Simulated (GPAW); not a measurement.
# In K-edge XANES of InCl (Cmcm), part 2 of 3

What does one-electron theory with a core hole give for the In K edge of InCl (Cmcm)?

GPAW 26.7.0; X-ray absorption from dipole matrix elements to empty bands, plane-wave PAW LDA.

So far. Step 2 (Ground state of the crystal): The mesh shows a gap of 1.09 eV, so the hole is first treated in a charged cell, without the excited electron. Step 3 (Spectrum without a core hole, In atom 1): Main maxima below 29 eV (height): 3.6 eV (1.33) and 16.8 eV (0.90). A K edge sees empty p states on the absorber.

**5. Spectrum with FCH, In atom 1**

The holes are 6.2 Å apart. In GPAW the data set carries the hole's charge, so charge=0 means a charged cell and charge=-1 a neutral one. The excited electron is left out and a uniform background balances the charge. After the field has converged, empty bands are computed with the density fixed and the dipole matrix elements are summed.

Contents of xas.py:

```python
import numpy as np
from ase import Atoms
from ase.parallel import parprint, paropen
from gpaw import GPAW, PW, FermiDirac, Mixer, MixerDif, setup_paths
from gpaw.test import gen
setup_paths.insert(0, '.')
gen('In', name='fch1s', xcname='LDA', corehole=(1, 0, 1), write_xml=True)
from gpaw.mpi import world
world.barrier()

atoms = Atoms('In4Cl4',
    cell=[[4.32687197, 0, 4.43369647],
     [-4.32687197, 0, 4.43369647],
     [2.16343599, -6.10763665, 0]],
    scaled_positions=[[0.32015063, 0.92984937, 0.21939748],
     [0.82015063, 0.42984937, 0.21939748],
     [0.67984937, 0.07015063, 0.78060252],
     [0.17984937, 0.57015063, 0.78060252],
     [0.79521345, 0.95478655, 0.3191462],
     [0.29521345, 0.45478655, 0.3191462],
     [0.20478655, 0.04521345, 0.6808538],
     [0.70478655, 0.54521345, 0.6808538]],
    pbc=True)
atoms.calc = calc = GPAW(legacy_gpaw=True, mode=PW(430, force_complex_dtype=True), xc='LDA', setups={0: 'fch1s'},
    kpts={'size': (3, 3, 3), 'gamma': True}, occupations=FermiDirac(0.02),
    charge=0, mixer=Mixer(0.1, 5, 50), maxiter=150,
    convergence={'density': 0.0001, 'eigenstates': 1e-6}, txt='scf.txt')
energy = atoms.get_potential_energy() + calc.get_reference_energy()
ef = calc.get_fermi_level()
out = dict(energy=energy, fermi=ef, forces=atoms.get_forces().tolist())
parprint(f'all-electron energy {energy:.4f} eV, Fermi level {ef:.4f} eV')
ev = np.array([[calc.get_eigenvalues(k, s) for k in range(len(calc.get_ibz_k_points()))] for s in range(calc.get_number_of_spins())])
out['homo'], out['lumo'], out['counts'] = ev[ev < ef].max(), ev[ev > ef].min(), sorted(set((ev < ef).sum((0, 2)).tolist()))
out['filled'] = (ev[:, 0] < ef).sum(1).tolist()

from ase.units import Ha
from gpaw.xas import dipole_matrix_elements
nb = int(calc.get_number_of_electrons() / 2) + 142
top, nb = nb, nb + 8 + nb // 12
nscf = calc.fixed_density(kpts={'size': (3, 3, 3), 'gamma': True}, nbands=nb,
    convergence={'bands': top, 'eigenstates': 5e-3}, maxiter=60, txt='nscf.txt')
cell = atoms.cell.array
ops = [cell.T @ U.T @ np.linalg.inv(cell.T) for U in nscf.wfs.kd.symmetry.op_scc]
filled = [40]  # bands filled in the ground state, by spin
E = np.arange(-6, 34, 0.1)
fwhm = np.interp(E, [4, 25], [7.91, 7.91])
Y, X, zero, highest = 0, 0, 1e9, 1e9
for spin in range(nscf.get_number_of_spins()):
    wfs = nscf.wfs
    mine = wfs.bd.get_slice()  # this rank's bands
    A = dipole_matrix_elements(wfs.setups[0])
    eps = np.zeros((wfs.kd.nibzkpts, nb))
    d = np.zeros((3, A.shape[1], wfs.kd.nibzkpts, nb), complex)
    for kpt in wfs.kpt_u:
        if kpt.s == spin and 0 in kpt.P_ani:
            eps[kpt.k, mine] = kpt.eps_n * Ha
            d[:, :, kpt.k, mine] = (kpt.weight * wfs.nspins / 2) ** 0.5 * np.inner(A, kpt.P_ani[0])
    world.sum(eps)
    world.sum(d)
    T = np.einsum('amkn,bmkn->abkn', d, d.conj()).real
    T = sum(np.einsum('ai,ijkn,bj->abkn', R, T, R) for R in ops) / len(ops)
    empty = np.ones_like(eps, bool) & (np.arange(nb) >= filled[spin])
    zero, highest = min(zero, eps[empty].min()), min(highest, eps[:, top - 1].min())
    lines = [(eps, T, empty)] if spin == 0 else lines + [(eps, T, empty)]
for eps, T, empty in lines:
    f = np.einsum('aakn->akn', T).reshape(3, -1)
    x = eps.ravel() - zero
    w = np.interp(x, E, fwhm) / 2.35482
    g = np.exp(-0.5 * ((E[:, None] - x) / w) ** 2) / (w * (2 * np.pi) ** 0.5)
    Y = Y + (f * empty.ravel()) @ g.T
    X = X + (f * ~empty.ravel()) @ g.T
out.update(E=E.round(2).tolist(), xas=Y.tolist(), xes=X.tolist(), zero=zero, valid=highest - zero, nk=len(eps), nb=nb)
for i in range(0, len(E), 10):
    parprint(f'{E[i]:7.2f}', *(f'{v:10.3e}' for v in Y[:, i]))
import json
with paropen('out.json', 'w') as f:
    json.dump(out, f)
```

Run with:

```
$ OMP_NUM_THREADS=1 mpirun -n 4 gpaw python xas.py
```

Numbers of over 12 decimals in the logs are rounded to 6 here.

The log of the run:

```text
Input parameters:
  convergence: {density: 0.0001,
                eigenstates: 1e-06}
  kpts: {gamma: True,
         size: (3, 3, 3)}
  maxiter: 150
  mixer: {backend: pulay,
          beta: 0.1,
          method: separate,
          nmaxold: 5,
          weight: 50}
  mode: {ecut: 430.0,
         force_complex_dtype: True,
         name: pw}
  occupations: {fixmagmom: False,
                name: fermi-dirac,
                width: 0.02}
  setups: {0: fch1s}

Initialize ...

[... PAW data sets ...]

Reference energy: -661412.293755  # eV

Spin-paired calculation

[... convergence settings ...]
Symmetries present (total): 1
  [... symmetry matrices ...]

27 k-points: 3 x 3 x 3 Monkhorst-Pack grid
14 k-points in the irreducible part of the Brillouin zone
       k-points in crystal coordinates                weights
   0:     0.00000000    0.00000000    0.00000000          1/27
   1:     0.00000000    0.00000000    0.33333333          2/27
   2:     0.00000000    0.33333333   -0.33333333          2/27
   3:     0.00000000    0.33333333    0.00000000          2/27
   4:     0.00000000    0.33333333    0.33333333          2/27
   5:     0.33333333   -0.33333333   -0.33333333          2/27
   6:     0.33333333   -0.33333333    0.00000000          2/27
   7:     0.33333333   -0.33333333    0.33333333          2/27
   8:     0.33333333    0.00000000   -0.33333333          2/27
   9:     0.33333333    0.00000000    0.00000000          2/27
          ...
  13:     0.33333333    0.33333333    0.33333333          2/27

Wave functions: Plane wave expansion
  Cutoff energy: 430.000 eV
  Number of coefficients (min, max): 4731, 4761
  Pulay-stress correction: 0.000000 eV/Ang^3 (de/decut=0.000000)
  Using FFTW library
  Wavefunction extrapolation:
    Improved wavefunction reuse through dual PAW basis

Occupation numbers: Fermi-Dirac:
  width: 0.0200  # eV

Eigensolver
   Davidson(niter=2)

Densities:
  Coarse grid: 30*30*32 grid
  Fine grid: 60*60*64 grid
  Total Charge: 1.000000

Density mixing:
  Method: separate
  Backend: pulay
  Linear mixing parameter: 0.1
  old densities: 5
  Width of damping distribution: 1.1
  Damping of long wavelength oscillations: 50

[... Hamiltonian set-up ...]
Number of atoms: 8
Number of atomic orbitals: 52
Number of bands in calculation: 52
Number of valence electrons: 80
Bands to converge: occupied

... initialized

Initializing position-dependent things.

Density initialized from atomic densities
Creating initial wave functions:
  52 bands from LCAO basis set

               Cl

          In        In

                  Cl

               Cl

             In        In

                  Cl

Atomic positions and initial magnetic moments

Positions:
   0 In    -2.163436   -1.340000    5.542121    ( 0.0000,  0.0000,  0.0000)
   1 In     2.163436   -1.340000    5.542121    ( 0.0000,  0.0000,  0.0000)
   2 In     4.326872   -4.767637    3.325272    ( 0.0000,  0.0000,  0.0000)
   3 In     0.000000   -4.767637    3.325272    ( 0.0000,  0.0000,  0.0000)
   4 Cl     0.000000   -1.949229    7.758969    ( 0.0000,  0.0000,  0.0000)
   5 Cl     0.000000   -1.949229    3.325272    ( 0.0000,  0.0000,  0.0000)
   6 Cl     2.163436   -4.158408    1.108424    ( 0.0000,  0.0000,  0.0000)
   7 Cl     2.163436   -4.158408    5.542121    ( 0.0000,  0.0000,  0.0000)

Unit cell:
           periodic     x           y           z      points  spacing
  1. axis:    yes    4.326872    0.000000    4.433696    30     0.2001
  2. axis:    yes   -4.326872    0.000000    4.433696    30     0.2001
  3. axis:    yes    2.163436   -6.107637    0.000000    32     0.1909

  Lengths:   6.195118   6.195118   6.479482
  Angles:  103.485534  76.514466  88.602764

Effective grid spacing dv^(1/3) = 0.2011

iter:   1   -41.026693
iter:   2   -40.462864   -1.80  -1.32
iter:   3   -39.688284   -1.70  -1.41
iter:   4   -39.633679   -2.50  -1.70
iter:   5   -39.599695   -2.92  -1.87
iter:   6   -39.596052c  -3.82  -2.49
iter:   7   -39.594251c  -4.19  -2.65
iter:   8   -39.594272c  -5.10  -3.01
iter:   9   -39.594088c  -5.08  -3.13
iter:  10   -39.594089c  -6.12c -3.51
iter:  11   -39.594086c  -6.60c -3.62
iter:  12   -39.594087c  -6.59c -3.79
iter:  13   -39.594086c  -7.68c -4.10c

Converged after 13 iterations.

Dipole moment: (-0.967398, 0.581985, 0.224974) |e|*Ang

Energy contributions relative to reference atoms: (reference = -661412.293755)

Kinetic:        +21.365498
Potential:      -40.556208
External:        +0.000000
XC:             -21.482578
Entropy (-ST):   -0.000000
Local:           +1.079201
SIC:             +0.000000
--------------------------
Free energy:    -39.594086
Extrapolated:   -39.594086

Showing only first 2 kpts
 Kpt  Band  Eigenvalues  Occupancy
  0    38      1.33511    2.00000
  0    39      2.26378    2.00000
  0    40      5.03331    0.00000
  0    41      5.35817    0.00000

  1    38      1.29510    2.00000
  1    39      2.11500    2.00000
  1    40      4.62048    0.00000
[...]
Fermi level: 3.32993

Gap: 1.195 eV
Transition (v -> c):
  (s=0, k=5, n=39, [0.33, -0.33, -0.33]) -> (s=0, k=13, n=40, [0.33, 0.33, 0.33])
Direct/indirect transitions are different
Direct gap: 1.243 eV
Transition at: (s=0, k=13, n=39, [0.33, 0.33, 0.33])

Forces in eV/Ang:
  0 In    0.02043   -0.81192    0.00015
  1 In    0.00156   -0.17744    0.00014
  2 In   -0.01258    0.14165    0.04195
  3 In   -0.01258    0.14165   -0.04222
  4 Cl    0.00748    0.10031    0.02022
  5 Cl    0.00748    0.10031   -0.01994
  6 Cl   -0.12409    0.59560   -0.00014
  7 Cl    0.11225   -0.08624   -0.00014
Scalar-relativistic atomic LDA calculation for In (Indium, Z=49)
Core hole in 1s state (1s occupation: 1.0)
750 radial gridpoints.
|------------------------------------------------|
|------------------------------------------------|
[... the atom generator's iteration count ...]

Energy contributions:
-------------------------
Kinetic:    +5011.498431
XC:          -139.186330
Potential:  -9717.082001
-------------------------
Total:      -4844.769900

state      eigenvalue         ekin         rmax
-----------------------------------------------
1s^1.0 : -1041.429737  1307.814509        0.019
2s^2.0 :  -158.894443   276.621694        0.107
2p^6.0 :  -144.457712   265.266805        0.085
3s^2.0 :   -30.906173    78.936934        0.310
3p^6.0 :   -25.920716    73.967952        0.302
3d^10.0:   -17.751812    67.653522        0.251
4s^2.0 :    -5.129466    21.303129        0.750
4p^6.0 :    -3.583045    18.210022        0.788
4d^10.0:    -1.255654    12.089910        0.885
5s^2.0 :    -0.660150     2.990870        1.992
5p^1.0 :    -0.387573     1.875673        2.413
-----------------------------------------------
(units: Bohr and Hartree)

Generating PAW setup
Kinetic energy of the core from tauc = 5003.343445099523
Cutoffs:
rc(s)=2.240
rc(p)=2.350
rc(d)=2.170
rc(vbar)=2.230
rc(comp)=2.150
rc(nct)=2.350

Kinetic energy of the core states: 4882.741918
Charge: 1.0
Core electrons: 35.0
Valence electrons: 13.0
Pseudo-core charge: 0.399899
Shape function alpha=2.163
Pseudo-electron charge 6.108974
state    eigenvalue         norm
--------------------------------
5s(2) :    -0.660150     1.151852
*s    :     0.339850
5p(1) :    -0.387573     1.028477
*p    :     0.612427
4d(10):    -1.255654     0.237689
*d    :    -0.255654
--------------------------------

Diagonalizing with gridspacing h=0.050

state   all-electron     PAW
-------------------------------
5s:      -0.660150    -0.661222
5p:      -0.387573    -0.389203
4d:      -1.255654    -1.256519
*f:                   -0.025681
-------------------------------
all-electron energy -661451.8878 eV, Fermi level 3.3299 eV
[...]
31.00  1.731e-08  1.366e-08  1.661e-08
  32.00  1.702e-08  1.449e-08  1.662e-08
  33.00  1.666e-08  1.544e-08  1.657e-08
```

Wall time 40 s (4 MPI ranks of AMD EPYC 9R14 (Zen 4), shared host); peak memory 0.38 GiB; 2.6 min of CPU time.

The In K spectrum, In atom 1, full core hole (charged cell) (energy from the lowest empty level; intensity scaled to a mean of 1 over the first 20 eV; polarised curves are means over the symmetry-equivalent atoms):

```
E (eV)  isotropic  ε ∥ x  ε ∥ y  ε ∥ z
 -2.00       0.93   1.05   0.80   0.94
 -1.25       1.12   1.25   0.98   1.13
 -0.50       1.29   1.42   1.16   1.31
  0.25       1.43   1.54   1.31   1.44
  1.00       1.52   1.61   1.42   1.53
  1.75       1.55   1.61   1.49   1.56
  2.50       1.53   1.54   1.51   1.53
  3.25       1.46   1.43   1.49   1.45
  4.00       1.35   1.29   1.42   1.34
  4.75       1.23   1.14   1.33   1.21
  5.50       1.10   1.01   1.23   1.08
  6.25       0.99   0.89   1.12   0.96
  7.00       0.89   0.81   1.01   0.86
  7.75       0.82   0.77   0.92   0.79
  8.50       0.78   0.75   0.84   0.74
  9.25       0.75   0.76   0.78   0.72
 10.00       0.75   0.78   0.74   0.73
 10.75       0.76   0.81   0.72   0.75
 11.50       0.78   0.85   0.71   0.78
 12.25       0.80   0.87   0.71   0.81
 13.00       0.82   0.90   0.73   0.84
 13.75       0.84   0.91   0.75   0.87
 14.50       0.86   0.91   0.78   0.89
 15.25       0.87   0.90   0.81   0.89
 16.00       0.87   0.88   0.84   0.89
 16.75       0.87   0.86   0.87   0.89
 17.50       0.87   0.84   0.90   0.88
 18.25       0.86   0.81   0.92   0.86
 19.00       0.86   0.79   0.94   0.85
 19.75       0.85   0.78   0.95   0.84
 20.50       0.85   0.77   0.95   0.84
 21.25       0.85   0.78   0.94   0.84
 22.00       0.85   0.79   0.92   0.84
 22.75       0.85   0.81   0.90   0.85
 23.50       0.85   0.83   0.87   0.85
 24.25       0.85   0.85   0.84   0.86
 25.00       0.85   0.87   0.80   0.86
 25.75       0.84   0.89   0.76   0.87
 26.50       0.83   0.90   0.73   0.87
 27.25       0.82   0.91   0.70   0.86
 28.00       0.81   0.91   0.67   0.86
 28.75       0.81   0.91   0.66   0.85
 29.50       0.80   0.90   0.66   0.85
 30.25       0.80   0.89   0.67   0.85
 31.00       0.81   0.88   0.70   0.85
 31.75       0.82   0.87   0.73   0.85
```

Main maxima below 29 eV (height): 1.8 eV (1.55) and 16.4 eV (0.87). 

**6. Spectrum with HCH, In atom 1**

The holes are 6.2 Å apart. The data set carries half a charge, which charge=0 leaves uncompensated but for the background. Half a hole is Slater's transition state, a compromise that weakens the attraction. After the field has converged, empty bands are computed with the density fixed and the dipole matrix elements are summed.

Changed against the first core-hole run: core hole from full to half.

Changes to xas.py since step 5:

```diff
@@ -6,3 +6,3 @@
 setup_paths.insert(0, '.')
-gen('In', name='fch1s', xcname='LDA', corehole=(1, 0, 1), write_xml=True)
+gen('In', name='hch1s', xcname='LDA', corehole=(1, 0, 0.5), write_xml=True)
 from gpaw.mpi import world
@@ -23,3 +23,3 @@
     pbc=True)
-atoms.calc = calc = GPAW(legacy_gpaw=True, mode=PW(430, force_complex_dtype=True), xc='LDA', setups={0: 'fch1s'},
+atoms.calc = calc = GPAW(legacy_gpaw=True, mode=PW(430, force_complex_dtype=True), xc='LDA', setups={0: 'hch1s'},
     kpts={'size': (3, 3, 3), 'gamma': True}, occupations=FermiDirac(0.02),
```

The log of the run:

```text
Input parameters:
  convergence: {density: 0.0001,
                eigenstates: 1e-06}
  kpts: {gamma: True,
         size: (3, 3, 3)}
  maxiter: 150
  mixer: {backend: pulay,
          beta: 0.1,
          method: separate,
          nmaxold: 5,
          weight: 50}
  mode: {ecut: 430.0,
         force_complex_dtype: True,
         name: pw}
  occupations: {fixmagmom: False,
                name: fermi-dirac,
[...]
*d    :     0.043304
--------------------------------

Diagonalizing with gridspacing h=0.050

state   all-electron     PAW
-------------------------------
5s:      -0.475808    -0.476686
5p:      -0.232319    -0.233428
4d:      -0.956696    -0.957615
*f:                    0.022987
-------------------------------
all-electron energy -675527.2358 eV, Fermi level 3.5290 eV
[...]
32.00  1.745e-08  1.447e-08  1.699e-08
  33.00  1.707e-08  1.534e-08  1.692e-08
[key lines of the parts left out:]
Converged after 13 iterations.
Dipole moment: (-0.499474, 0.324617, 0.081363) |e|*Ang
Free energy:    -33.075823
Fermi level: 3.52904
```

It took 40 s on 4 MPI ranks; peak memory 0.38 GiB; 2.6 min of CPU time.

```
E (eV)  first run  this run
  -2.0       0.93      0.72
  -1.0       1.18      0.95
   0.0       1.39      1.17
   1.0       1.52      1.33
   2.0       1.55      1.42
   3.0       1.49      1.42
   4.0       1.35      1.35
   5.0       1.19      1.23
   6.0       1.03      1.10
   7.0       0.89      0.97
   8.0       0.80      0.87
   9.0       0.76      0.81
  10.0       0.75      0.79
  11.0       0.76      0.79
  12.0       0.79      0.81
  13.0       0.82      0.83
  14.0       0.85      0.86
  15.0       0.86      0.87
  16.0       0.87      0.88
  17.0       0.87      0.88
  18.0       0.87      0.87
  19.0       0.86      0.87
  20.0       0.85      0.86
  21.0       0.85      0.86
  22.0       0.85      0.86
  23.0       0.85      0.86
  24.0       0.85      0.86
  25.0       0.85      0.85
  26.0       0.84      0.84
  27.0       0.83      0.83
  28.0       0.81      0.82
  29.0       0.81      0.81
  30.0       0.80      0.81
  31.0       0.81      0.81
  32.0       0.82      0.82
```

The scaled spectrum changes by 7 % r.m.s. The highest intensity below 24 eV goes from 1.8 eV (1.55) to 2.6 eV (1.43).

**7. Reference energy of the cell**

The cell and mesh change for the next run, so it gets a reference energy of its own.

Contents of scf.py:

```python
import numpy as np
from ase import Atoms
from ase.parallel import parprint, paropen
from gpaw import GPAW, PW, FermiDirac, Mixer, MixerDif, setup_paths
from gpaw.test import gen
setup_paths.insert(0, '.')
gen('In', name='nch1s', xcname='LDA', corehole=(1, 0, 0), write_xml=True)
from gpaw.mpi import world
world.barrier()

atoms = Atoms('In2Cl2',
    cell=[[4.32687197, 0, 0],
     [0, 0, 4.43369647],
     [2.16343599, -6.10763665, 0]],
    scaled_positions=[[0.39030126, 0.25, 0.21939748],
     [0.60969874, 0.75, 0.78060252],
     [0.8404269, 0.75, 0.3191462],
     [0.1595731, 0.25, 0.6808538]],
    pbc=True)
atoms.calc = calc = GPAW(legacy_gpaw=True, mode=PW(430, force_complex_dtype=True), xc='LDA', setups={0: 'nch1s'},
    kpts={'size': (5, 4, 5), 'gamma': True}, occupations=FermiDirac(0.02),
    charge=0, mixer=Mixer(0.1, 5, 50), maxiter=150,
    convergence={'density': 0.0001, 'eigenstates': 1e-6}, txt='scf.txt')
energy = atoms.get_potential_energy() + calc.get_reference_energy()
ef = calc.get_fermi_level()
out = dict(energy=energy, fermi=ef, forces=atoms.get_forces().tolist())
parprint(f'all-electron energy {energy:.4f} eV, Fermi level {ef:.4f} eV')
ev = np.array([[calc.get_eigenvalues(k, s) for k in range(len(calc.get_ibz_k_points()))] for s in range(calc.get_number_of_spins())])
out['homo'], out['lumo'], out['counts'] = ev[ev < ef].max(), ev[ev > ef].min(), sorted(set((ev < ef).sum((0, 2)).tolist()))
out['filled'] = (ev[:, 0] < ef).sum(1).tolist()
import json
with paropen('out.json', 'w') as f:
    json.dump(out, f)
```

Run with:

```
$ OMP_NUM_THREADS=1 mpirun -n 4 gpaw python scf.py
```

The log of the run:

```text
Input parameters:
  convergence: {density: 0.0001,
                eigenstates: 1e-06}
  kpts: {gamma: True,
         size: (5, 4, 5)}
  maxiter: 150
  mixer: {backend: pulay,
          beta: 0.1,
          method: separate,
          nmaxold: 5,
          weight: 50}
  mode: {ecut: 430.0,
         force_complex_dtype: True,
         name: pw}
  occupations: {fixmagmom: False,
                name: fermi-dirac,
[...]
*s    :     0.688594
5p(1) :    -0.099218     1.008179
*p    :     0.900782
4d(10):    -0.688051     0.308169
*d    :     0.311949
--------------------------------

Diagonalizing with gridspacing h=0.050

state   all-electron     PAW
-------------------------------
5s:      -0.311406    -0.312130
5p:      -0.099218    -0.099945
4d:      -0.688051    -0.689005
*f:                    0.063553
-------------------------------
all-electron energy -344720.9679 eV, Fermi level 3.6365 eV
[key lines of the parts left out:]
Converged after 12 iterations.
Dipole moment: (0.000000, -0.000000, 0.000000) |e|*Ang
Free energy:    -14.127758
Fermi level: 3.63651
```

Wall time 10 s (4 MPI ranks); peak memory 0.21 GiB; 40 s of CPU time.

(Continued in part 3 of 3.)

[Banner, clock and machine lines of the logs are left out without a mark of their own.]

[Logs are printed without paths, hosts, clocks, repeated set-up lines and the standing remarks that a program may print on its own settings, such as how far it seeks lower states.]

[Hosts, paths, dates, database ids (printed as entryN), source tags and the programs' standing remarks are cut or masked in the printed files.]

[Lists of maxima count a maximum above −3 eV only where it reaches 4 % of the highest in the window and stands out from its surroundings by 2 % of it (1.5 % where it reaches 55 %); shoulders and weaker maxima are passed over, and of the rest the first, up to two pre-edge ones and the few strongest are named.]
